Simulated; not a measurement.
**Quasiparticle gap of SiC (F-43m)**

Wanted: the fundamental gap of SiC (F-43m) with a many-body correction, and what it costs.

Program: an electronic-structure code. Level of theory: HSE06, then G0W0 on it, plane waves, PAW. Results are calculated unless marked as measured.

**Experimental background.**

- Gap 2.39 eV: band gap at cryogenic temperature; bulk crystal (literature value) (quoted in “Silicon carbide diodes for neutron detection”, 2020, arxiv:2009.14696).

- Gap 2.4 eV: Tauc optical (indirect) gap of annealed polycrystalline 3C-SiC; UV-VIS spectroscopic ellipsometry, Tauc analysis; film (CVD ultrathin polycrystalline film, annealed, about 5 nm grains) (“On-Demand CMOS-Compatible Fabrication of Ultrathin Self-Aligned SiC Nanowire Arrays”, 2018, pmc:6267454).

Report form: the programs' logs are mostly left out.

In doubt: masses and optical values from hybrid runs of this build are listed as unsure (step 3), which bears on the screening that GW takes from such a start.

## Step 1: The starting structure

Symmetry: F-43m, No. 216, cubic system. The conventional cell has a = 4.358 Å, b = 4.358 Å, c = 4.358 Å, α = 90.00°, β = 90.00°, γ = 90.00°. Nearest to Si lie 4 C at 1.89 Å. Nearest to C lie 4 Si at 1.89 Å. Farther neighbours are not listed.

The cell and positions come from the Crystallography Open Database and are kept as given unless a step says otherwise.

## Step 2: The starting point: HSE06

HSE06 mixes in a quarter of exact exchange at short range. Exchange couples all pairs of k points, which makes a full band path dear, so levels are read on the mesh and at chosen points.

This step: DFT, HSE06, plane waves, PAW; PAW set soft_1.

Input file input.yaml:

```yaml
crystal:
  lattice:
    - [0.0, 2.179, 2.179]
    - [2.179, 0.0, 2.179]
    - [2.179, 2.179, 0.0]
  atoms:
    - { symbol: Si, position: [0.0, 0.0, 0.0] }
    - { symbol: C, position: [0.25, 0.25, 0.25] }
kpoints:
  mp_grid: { grid: [6, 6, 6] }
  band_path:
    path:
      - [0.0, 0.0, 0.0]
      - [-0.5, -0.5, 0.0]
      - [-0.375, -0.375, 0.25]
      - [-0.375, 0.0, 0.375]
      - [0.0, 0.0, 0.5]
      - [-0.5, -0.25, 0.25]
    npoints: 1
hamiltonian:
  xc: hse06
  pseudopotentials: { kind: paw, paw: { folder: soft_1 } }
scf:
  occupations: { method: fixed }
  n_extra_bands: 4
output:
  eigenvalues: true
```

The run is started by

```bash
$ dft run input.yaml --threads 3 --pin off --max-ram 92160MiB --backend cuda --events-out ev --progress --plain --runs-dir out --devices 1 --max-vram 13GiB
```

Run time: 14 s. Hardware: 1 × NVIDIA H100 80GB HBM3 (shared by 6 runs) with 3 threads of AMD EPYC 7R13 (Zen 3), shared host; peak memory 0.99 GiB; 15 s of CPU time.

Numbers from this step:

```
gap                     : 2.229 eV
valence top at          : Γ
conduction bottom at    : X
least direct gap        : 5.726 eV
exact-exchange fraction : 0.25
```

The gap is indirect, with the least direct gap 3.50 eV higher.

## Step 3: The quasiparticle correction

Now the one-shot GW correction: screening in the RPA, then the self-energy of the levels asked for. This step takes hard PAW files.

This step: G0W0 on HSE06, plane waves, PAW.

Input file input.yaml:

```yaml
crystal:
  lattice:
    - [0.0, 2.179, 2.179]
    - [2.179, 0.0, 2.179]
    - [2.179, 2.179, 0.0]
  atoms:
    - { symbol: Si, position: [0.0, 0.0, 0.0] }
    - { symbol: C, position: [0.25, 0.25, 0.25] }
kpoints:
  mp_grid: { grid: [10, 10, 10] }
hamiltonian:
  xc: hse06
  pseudopotentials: { kind: paw, source: dft }
scf:
  occupations: { method: fixed }
gw:
  n_empty_bands: 185
  ecut_chi: 250
  qp_bands: [v2, c2]
  qp_kpoints: band_edges
  screening: { model: contour_deformation }
```

Wall time 2.3 min (1 × NVIDIA H100 80GB HBM3 (shared by 6 runs) with 3 threads); peak memory 2.2 GiB.

Numbers from this step:

```
bands summed                                 : 189
RPA ε∞ on this mesh (eigenvalues)            : 5.506, 5.506, 5.506
plane waves in the screening matrix          : 169
q-points in the mesh                         : 1000
G0W0 gap on the mesh                         : 2.686 eV
k of the valence top                         : 0, 0, 0
k of the conduction bottom                   : 0, -0.5, -0.5
starting gap on the mesh                     : 2.227 eV
Z at the valence top                         : 0.8114
Z at the conduction bottom                   : 0.8380
least direct G0W0 gap on the computed points : 6.196 eV
```

The gap on the mesh goes from 2.23 eV to 2.69 eV, a correction of +0.46 eV. Between the two edge states, bare exchange in place of the xc potential would open the gap by 6.02 eV, and correlation takes back 5.56 eV.

Limits: finite bands, cutoff and mesh. v1 is the top filled band, c1 the lowest empty one. The levels before and after the correction (eV, zero at the valence-band top of each column):

|  | conduction bottom | valence top |
| --- | --- | --- |
| HSE06 | 2.23 | 0.00 |
| G0W0 | 2.69 | 0.00 |

|  | level | occupation | energy (eV) |
| --- | --- | --- | --- |
| HSE06 | Γ v2-v1 | 2 | 0.000 |
| HSE06 | Γ c1 | 0 | 7.506 |
| HSE06 | Γ c2 | 0 | 8.583 |
| HSE06 | (0 -0.5 -0.5) v2-v1 | 2 | -3.505 |
| HSE06 | (0 -0.5 -0.5) c1 | 0 | 2.227 |
| HSE06 | (0 -0.5 -0.5) c2 | 0 | 5.365 |
| G0W0 | Γ v2-v1 | 2 | 0.000 |
| G0W0 | Γ c1 | 0 | 7.839 |
| G0W0 | Γ c2 | 0 | 9.072 |
| G0W0 | (0 -0.5 -0.5) v2-v1 | 2 | -3.510 |
| G0W0 | (0 -0.5 -0.5) c1 | 0 | 2.686 |
| G0W0 | (0 -0.5 -0.5) c2 | 0 | 5.876 |

The parts of the quasiparticle energy at the two band edges (eV; QP = start + Σx + Σc − Vxc):

| run | edge | start | Σx | Σc | Vxc | Z | QP |
| --- | --- | --- | --- | --- | --- | --- | --- |
| G0W0 | valence top | 8.90 | -18.28 | 1.62 | -16.26 | 0.81 | 8.51 |
| G0W0 | conduction bottom | 11.13 | -6.91 | -3.94 | -10.92 | 0.84 | 11.19 |

For a hybrid start, Vxc holds its share of exact exchange.

## Step 4: Outcome

```
HSE06 gap            : 2.23 eV, indirect
G0W0 gap on the mesh : 2.69 eV, from k = Γ to k = (0.000, -0.500, -0.500)
GW settings          : 10×10×10 mesh, 185 empty bands, screening to 250 eV, hard PAW files
known limits         : not at the basis limit
```

What this shows: G0W0 changes the gap by +0.46 eV, from 2.23 eV to 2.69 eV on the mesh: the valence edge shifts by −0.40 eV and the conduction edge by +0.06 eV on the run's own scale. Z is 0.81 and 0.84 at the edges, as usual for well-defined quasiparticles. The GW step took 2.3 min, about 9.7 times the 14 s of the HSE06 step. Bands and cutoff are finite, so the gap is not at the basis limit. The miss can reach some tenths of an eV and take either sign; the mesh is an error of its own. Against experiment, by G0W0@HSE06: the gap of 2.69 eV lies +0.30 eV from the measured 2.39 eV (kind not stated, quoted 2020); the gap of 2.69 eV lies +0.29 eV from the measured 2.4 eV (indirect, 2018). The calculation has static nuclei and no excitons; a measured gap holds zero-point and thermal motion, which mostly lowers it.

[Paths, hosts, dates, memory and timing lines, banners, echoed tables and standing remarks are left out of the program output.]

[Logs are printed without paths, hosts, clocks, repeated set-up lines and the standing remarks that a program may print on its own settings, such as how far it seeks lower states.]

[Runs of the session that timed out or met a known fault of the program may be left out.]

[Cells called generated may have been cut or substituted from an entry of the Crystallography Open Database or the Materials Project.]

[Hosts, paths, dates, database ids (printed as entryN), source tags and the programs' standing remarks are cut or masked in the printed files.]
